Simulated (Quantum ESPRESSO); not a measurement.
**AlAs (F-43m): phonons against volume**

Which modes of AlAs drive its thermal expansion?

What experiment has found for this phase:
- heat capacity C_P per formula unit 45.8 J/mol/K and bulk modulus 77 GPa near room temperature (given in “High-Throughput Prediction of Finite-Temperature Properties using the Quasi-Harmonic Approximation”, 2016, arXiv:1603.06924)

Calculated with Quantum ESPRESSO 7.5; DFT PBE, scalar-relativistic, plane waves, GBRV ultrasoft pseudopotentials.

### 1. Starting point

The structure is cubic, space group F-43m (No. 216). Conventional cell: a = 5.661 Å, b = 5.661 Å, c = 5.661 Å, α = 90.00°, β = 90.00°, γ = 90.00°. Nearest to Al lie 4 As at 2.45 Å. Nearest to As lie 4 Al at 2.45 Å. Farther neighbours are not listed.

### 2. Probe on a coarse mesh

Before spending time, one coarse run tells the gap and the pressure of the starting cell.

Input file probe.in:

```
&control
   calculation = 'scf'
   prefix = 'x'
   outdir = './tmp'
   pseudo_dir = './pseudo'
   tprnfor = .true.
   tstress = .true.
   verbosity = 'high'
/
&system
   ibrav = 0
   nat = 2
   ntyp = 2
   ecutwfc = 40.0
   ecutrho = 240.0
   occupations = 'smearing'
   smearing = 'gaussian'
   degauss = 0.01
/
&electrons
   conv_thr = 1.0d-07
   mixing_beta = 0.7
   electron_maxstep = 100
/
ATOMIC_SPECIES
 Al     26.9815  Al.upf
 As     74.9216  As.upf
CELL_PARAMETERS angstrom
     0.000000000    2.830400000    2.830400000
     2.830400000    0.000000000    2.830400000
     2.830400000    2.830400000    0.000000000
ATOMIC_POSITIONS crystal
 Al     0.000000000   0.000000000   0.000000000
 As     0.250000000   0.250000000   0.250000000
K_POINTS automatic
 6 6 6 0 0 0
```

On the command line:

```
OMP_NUM_THREADS=1 mpirun -n 4 pw.x -nk 4 -in probe.in > probe.out
```

What it wrote:

```text
Program PWSCF v.7.5

     This program is part of the open-source Quantum ESPRESSO suite
     for quantum simulation of materials; please cite
         "P. Giannozzi et al., J. Phys.:Condens. Matter 21 395502 (2009);
         "P. Giannozzi et al., J. Phys.:Condens. Matter 29 465901 (2017);
         "P. Giannozzi et al., J. Chem. Phys. 152 154105 (2020);
     in publications or presentations arising from this work. More details at

     Message from routine setup:
     using ibrav=0 with symmetry is DISCOURAGED, use correct ibrav instead

     G-vector sticks info
     --------------------
     sticks:   dense  smooth     PW     G-vecs:    dense   smooth      PW
     Sum         955     637    199                19195    10417    1837

     Using Slab Decomposition

     bravais-lattice index     =            0
     lattice parameter (alat)  =       7.5642  a.u.
     unit-cell volume          =     306.0343 (a.u.)^3
     number of atoms/cell      =            2
     number of atomic types    =            2
     number of electrons       =         8.00
     number of Kohn-Sham states=            8
     kinetic-energy cutoff     =      40.0000  Ry
     charge density cutoff     =     240.0000  Ry
     scf convergence threshold =      1.0E-07
     mixing beta               =       0.7000
     number of iterations used =            8  plain     mixing
     Exchange-correlation= SLA  PW   PBE  PBE
                           (   1   4   3   4   0   0   0)

     celldm(1)=   7.564177  celldm(2)=   0.000000  celldm(3)=   0.000000
     celldm(4)=   0.000000  celldm(5)=   0.000000  celldm(6)=   0.000000

     crystal axes: (cart. coord. in units of alat)
               a(1) = (   0.000000   0.707107   0.707107 )
               a(2) = (   0.707107   0.000000   0.707107 )
               a(3) = (   0.707107   0.707107   0.000000 )

     reciprocal axes: (cart. coord. in units 2 pi/alat)
               b(1) = ( -0.707107  0.707107  0.707107 )
               b(2) = (  0.707107 -0.707107  0.707107 )
               b(3) = (  0.707107  0.707107 -0.707107 )

     PseudoPot. # 1 for Al read from file:
     ./pseudo/Al.upf
     Pseudo is Ultrasoft + core correction, Zval =  3.0
     Using radial grid of  893 points,  3 beta functions with:
                l(1) =   0
                l(2) =   1
                l(3) =   2
     Q(r) pseudized with  8 coefficients,  rinner =    0.900   0.900   0.900
                                                       0.900   0.900

     PseudoPot. # 2 for As read from file:
     ./pseudo/As.upf
     Pseudo is Ultrasoft + core correction, Zval =  5.0
     Using radial grid of  875 points,  6 beta functions with:
                l(1) =   0
                l(2) =   0
                l(3) =   1
                l(4) =   1
                l(5) =   2
                l(6) =   2
     Q(r) pseudized with  8 coefficients,  rinner =    1.300   1.300   1.300
                                                       1.300   1.300

     atomic species   valence    mass     pseudopotential
     Al                3.00    26.98150     Al( 1.00)
     As                5.00    74.92160     As( 1.00)

     24 Sym. Ops. (no inversion) found

                                    s                        frac. trans.

      isym =  1     identity

 cryst.   s( 1) = (     1          0          0      )
                  (     0          1          0      )
                  (     0          0          1      )

 cart.    s( 1) = (  1.0000000 -0.0000000  0.0000000 )
                  ( -0.0000000  1.0000000  0.0000000 )
                  ( -0.0000000  0.0000000  1.0000000 )

      isym =  2     180 deg rotation - cart. axis [0,0,1]

 cryst.   s( 2) = (     0          1         -1      )
                  (     1          0         -1      )
                  (     0          0         -1      )

 cart.    s( 2) = ( -1.0000000  0.0000000  0.0000000 )
                  (  0.0000000 -1.0000000  0.0000000 )
                  (  0.0000000 -0.0000000  1.0000000 )

      isym =  3     180 deg rotation - cart. axis [0,1,0]

 cryst.   s( 3) = (     0         -1          1      )
                  (     0         -1          0      )
                  (     1         -1          0      )

 cart.    s( 3) = ( -1.0000000 -0.0000000 -0.0000000 )
                  (  0.0000000  1.0000000 -0.0000000 )
                  (  0.0000000  0.0000000 -1.0000000 )

      isym =  4     180 deg rotation - cart. axis [1,0,0]

 cryst.   s( 4) = (    -1          0          0      )
                  (    -1          0          1      )
                  (    -1          1          0      )

 cart.    s( 4) = (  1.0000000  0.0000000 -0.0000000 )
                  ( -0.0000000 -1.0000000 -0.0000000 )
                  ( -0.0000000 -0.0000000 -1.0000000 )

      isym =  5     120 deg rotation - cart. axis [-1,-1,-1]

 cryst.   s( 5) = (     0          0          1      )
[...]
cart.    s( 5) = (  0.0000000  1.0000000 -0.0000000 )
[...]
isym =  6     120 deg rotation - cart. axis [-1,1,1]

 cryst.   s( 6) = (     1         -1          0      )
[...]
cart.    s( 6) = ( -0.0000000 -1.0000000 -0.0000000 )
[...]
isym =  7     120 deg rotation - cart. axis [1,1,-1]

 cryst.   s( 7) = (    -1          1          0      )
[...]
cart.    s( 7) = ( -0.0000000  1.0000000  0.0000000 )
[...]
isym =  8     120 deg rotation - cart. axis [1,-1,1]

 cryst.   s( 8) = (     0          0         -1      )
[...]
cart.    s( 8) = (  0.0000000 -1.0000000  0.0000000 )
[...]
isym =  9     120 deg rotation - cart. axis [1,1,1]

 cryst.   s( 9) = (     0          1          0      )
[...]
cart.    s( 9) = ( -0.0000000  0.0000000  1.0000000 )
[...]
isym = 10     120 deg rotation - cart. axis [-1,1,-1]

 cryst.   s(10) = (    -1          0          1      )
[...]
cart.    s(10) = (  0.0000000 -0.0000000  1.0000000 )
[...]
isym = 11     120 deg rotation - cart. axis [1,-1,-1]

 cryst.   s(11) = (     1          0         -1      )
[...]
cart.    s(11) = (  0.0000000  0.0000000 -1.0000000 )
[...]
isym = 12     120 deg rotation - cart. axis [-1,-1,1]

 cryst.   s(12) = (     0         -1          0      )
[...]
cart.    s(12) = ( -0.0000000 -0.0000000 -1.0000000 )
[...]
occupation numbers
     1.0000   1.0000   1.0000   1.0000   0.0000   0.0000   0.0000   0.0000

          k = 0.1179 0.1179-0.1179 (  1315 PWs)   bands (ev):

    -6.7352   2.7791   4.6190   4.6190   7.6873   9.5948   9.5948  10.0674

     occupation numbers
     1.0000   1.0000   1.0000   1.0000   0.0000   0.0000   0.0000   0.0000

          k = 0.2357 0.2357-0.2357 (  1308 PWs)   bands (ev):

    -6.0534   0.3735   4.2142   4.2142   7.2309   9.7375   9.7375  12.3879

     occupation numbers
     1.0000   1.0000   1.0000   1.0000   0.0000   0.0000   0.0000   0.0000

          k =-0.3536-0.3536 0.3536 (  1308 PWs)   bands (ev):

    -5.5773  -0.7114   4.0512   4.0512   7.0047   9.5563   9.5563  12.6557

     occupation numbers
     1.0000   1.0000   1.0000   1.0000   0.0000   0.0000   0.0000   0.0000

          k = 0.2357 0.0000-0.0000 (  1311 PWs)   bands (ev):

    -6.6443   2.8735   4.0939   4.0939   8.1513   8.8040  10.4939  10.4939

     occupation numbers
     1.0000   1.0000   1.0000   1.0000   0.0000   0.0000   0.0000   0.0000

          k = 0.3536 0.1179-0.1179 (  1315 PWs)   bands (ev):

    -6.0882   1.0255   3.4443   3.6446   7.9578   9.3800  10.4400  11.0971

     occupation numbers
     1.0000   1.0000   1.0000   1.0000   0.0000   0.0000   0.0000   0.0000

          k =-0.2357-0.4714 0.4714 (  1310 PWs)   bands (ev):

    -5.4699  -0.4028   2.7588   3.6095   7.8380   9.6572  10.6608  12.0124

     occupation numbers
     1.0000   1.0000   1.0000   1.0000   0.0000   0.0000   0.0000   0.0000

          k =-0.1179-0.3536 0.3536 (  1315 PWs)   bands (ev):

    -5.6393  -0.0502   2.5513   3.9945   8.1522   9.7478  10.3233  12.3350

     occupation numbers
     1.0000   1.0000   1.0000   1.0000   0.0000   0.0000   0.0000   0.0000

          k = 0.0000-0.2357 0.2357 (  1313 PWs)   bands (ev):

[...]
occupation numbers
[...]
k = 0.4714 0.0000-0.0000 (  1299 PWs)   bands (ev):

[...]
occupation numbers
[...]
k =-0.1179-0.5893 0.5893 (  1300 PWs)   bands (ev):

[...]
occupation numbers
[...]
k =-0.0000-0.4714 0.4714 (  1316 PWs)   bands (ev):

[...]
occupation numbers
[...]
k =-0.7071 0.0000 0.0000 (  1298 PWs)   bands (ev):

    -5.0239  -0.5695   2.6938   2.6938   6.3118   7.1610  15.2148  15.2148

     occupation numbers
     1.0000   1.0000   1.0000   1.0000   0.0000   0.0000   0.0000   0.0000

          k =-0.2357-0.4714 0.7071 (  1300 PWs)   bands (ev):

    -5.5246   0.2254   2.1472   3.2234   8.5507   9.4184  10.0344  12.8105

     occupation numbers
     1.0000   1.0000   1.0000   1.0000   0.0000   0.0000   0.0000   0.0000

          k =-0.1179-0.3536 0.5893 (  1302 PWs)   bands (ev):

    -5.1613  -0.2643   1.6954   2.8417   8.8181   9.4601  11.5820  12.3012

     occupation numbers
     1.0000   1.0000   1.0000   1.0000   0.0000   0.0000   0.0000   0.0000

          k =-0.7071 0.2357 0.0000 (  1300 PWs)   bands (ev):

    -4.9993  -0.3342   1.9340   2.1746   8.0555   8.9837  12.0141  12.7022

     occupation numbers
     1.0000   1.0000   1.0000   1.0000   0.0000   0.0000   0.0000   0.0000

     the Fermi energy is     5.6640 ev

!    total energy              =     -47.04940138 Ry
     estimated scf accuracy    <       0.00000001 Ry
     smearing contrib. (-TS)   =      -0.00000000 Ry
     internal energy E=F+TS    =     -47.04940138 Ry

     The total energy is F=E-TS. E is the sum of the following terms:
     one-electron contribution =       4.03900158 Ry
     hartree contribution      =       1.63537481 Ry
     xc contribution           =     -35.90249084 Ry
     ewald contribution        =     -16.82128693 Ry

     convergence has been achieved in   6 iterations

     Forces acting on atoms (cartesian axes, Ry/au):

     atom    1 type  1   force =     0.00000000    0.00000000    0.00000000
     atom    2 type  2   force =    -0.00000000    0.00000000   -0.00000000
     The non-local contrib.  to forces
     atom    1 type  1   force =    -0.00000000   -0.00000000   -0.00000000
     atom    2 type  2   force =     0.00000000    0.00000000   -0.00000000
     The ionic contribution  to forces
     atom    1 type  1   force =    -0.00000000    0.00000000   -0.00000000
     atom    2 type  2   force =     0.00000000   -0.00000000    0.00000000
     The local contribution  to forces
     atom    1 type  1   force =    -0.00000000   -0.00000000   -0.00000000
     atom    2 type  2   force =    -0.00000000   -0.00000000   -0.00000000
     The core correction contribution to forces
     atom    1 type  1   force =     0.00000000   -0.00000000   -0.00000000
     atom    2 type  2   force =    -0.00000000    0.00000000   -0.00000000
     The Hubbard contrib.    to forces
     atom    1 type  1   force =     0.00000000    0.00000000    0.00000000
     atom    2 type  2   force =     0.00000000    0.00000000    0.00000000
     The SCF correction term to forces
     atom    1 type  1   force =     0.00000000   -0.00000000    0.00000000
     atom    2 type  2   force =     0.00000000   -0.00000000   -0.00000000

     Total force =     0.000000     Total SCF correction =     0.000000

     Computing stress (Cartesian axis) and pressure

          total   stress  (Ry/bohr**3)                   (kbar)     P=       28.23
   0.00019188  -0.00000000  -0.00000000           28.23       -0.00       -0.00
  -0.00000000   0.00019188  -0.00000000           -0.00       28.23       -0.00
  -0.00000000   0.00000000   0.00019188           -0.00        0.00       28.23

     kinetic stress (kbar)   1970.84      0.00      0.00
                                0.00   1970.84     -0.00
                                0.00     -0.00   1970.84

     local   stress (kbar)   3951.21      0.00      0.00
                                0.00   3951.21      0.00
                                0.00      0.00   3951.21

     nonloc. stress (kbar)  -2369.68     -0.00     -0.00
                               -0.00  -2369.68      0.00
                                0.00      0.00  -2369.68

     hartree stress (kbar)    262.03     -0.00      0.00
                               -0.00    262.03     -0.00
                                0.00     -0.00    262.03

     exc-cor stress (kbar)  13558.61      0.00     -0.00
                                0.00  13558.61      0.00
                               -0.00      0.00  13558.61

     corecor stress (kbar) -14649.55     -0.00      0.00
                               -0.00 -14649.55      0.00
                                0.00      0.00 -14649.55

     ewald   stress (kbar)  -2695.23      0.00      0.00
                                0.00  -2695.23      0.00
                                0.00      0.00  -2695.23

     hubbard stress (kbar)      0.00      0.00      0.00
                                0.00      0.00      0.00
                                0.00      0.00      0.00

     DFT-D   stress (kbar)      0.00      0.00      0.00
[...]
XDM     stress (kbar)      0.00      0.00      0.00
[...]
dft-nl  stress (kbar)      0.00      0.00      0.00
                                0.00      0.00      0.00
                                0.00      0.00      0.00

     TS-vdW  stress (kbar)      0.00      0.00      0.00
                                0.00      0.00      0.00
                                0.00      0.00      0.00

     MDB     stress (kbar)      0.00      0.00      0.00
                                0.00      0.00      0.00
                                0.00      0.00      0.00

     3D-RISM stress (kbar)      0.00      0.00      0.00
                                0.00      0.00      0.00
                                0.00      0.00      0.00

     Writing all to output data dir ./tmp/x.save/ :
     XML data file, charge density, pseudopotentials, collected wavefunctions

   JOB DONE.
```

Run time: 2.8 s. Hardware: 4 MPI ranks of Intel Xeon 6975P-C (Granite Rapids), shared host.

This step gave:

| Item | Value |
| --- | --- |
| volume per atom | 22.67 Å³ |
| pressure | 2.823 GPa |
| gap on the k-mesh | 1.426 eV |

The start is under 2.8 GPa at this level and looks like an insulator or semiconductor on this mesh.

[end of part 1 of 8]

[Logs are printed without paths, hosts, clocks, repeated set-up lines and the standing remarks that a program may print on its own settings, such as how far it seeks lower states.]

[Hosts, paths, dates, database ids (printed as entryN), source tags and the programs' standing remarks are cut or masked in the printed files.]

[A step with changed settings may run another functional than the one named; its input shows which.]

[Of the runs on displaced cells, only some may be shown.]
